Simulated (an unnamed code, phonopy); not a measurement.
```cif
data_gaas
_symmetry_space_group_name_H-M 'F-43m'
_symmetry_Int_Tables_number 216
_cell_length_a 5.6031
_cell_length_b 5.6031
_cell_length_c 5.6031
_cell_angle_alpha 90.000
_cell_angle_beta 90.000
_cell_angle_gamma 90.000
_cell_volume 175.91
loop_
_atom_site_label
_atom_site_type_symbol
_atom_site_symmetry_multiplicity
_atom_site_Wyckoff_symbol
_atom_site_fract_x
_atom_site_fract_y
_atom_site_fract_z
_atom_site_occupancy
Ga1 Ga 4 a 0.00000 0.00000 0.00000 1
As1 As 4 d 0.25000 0.25000 0.75000 1
_calc_subject 'GaAs (F-43m): a volume series of phonon spectra'
_calc_method 'DFT LDA, scalar-relativistic, plane waves, PAW'
_calc_program 'unnamed code and phonopy 4.10.0'
_calc_settings_of_one_run 'cutoff 420 eV, 12×12×12 k-mesh, fixed occupations, 4×4×4 q-mesh'
_calc_cost '14 runs, 20 min in all on 4 threads of AMD EPYC 9R14 (Zen 4), shared host (the runs of this entry)'
_calc_notes 'The program’s warnings: field response mesh resolution and phonon interpolation lacks quadrupole term.'
_calc_volume_expansion_coefficient_at_300_k '18.7 1e-6/K'
_calc_isothermal_bulk_modulus_at_300_k '71.18 GPa'
_calc_c_p_at_300_k '23.32 J/mol-atom/K'
_calc_grueneisen_parameter_at_300_k '0.765'
_calc_mean_mode_grueneisen_parameter_at_300_k '0.746'
```

[Logs are printed without paths, hosts, clocks, repeated set-up lines and the standing remarks that a program may print on its own settings, such as how far it seeks lower states.]

[Hosts, paths, dates, database ids (printed as entryN), source tags and the programs' standing remarks are cut or masked in the printed files.]

[A step with changed settings may run another functional than the one named; its input shows which.]

[Pressures of single members of a volume series are the stress at the run's cutoff; with an incomplete basis they can lie off −dE/dV of the same runs, and they are not shown converged.]
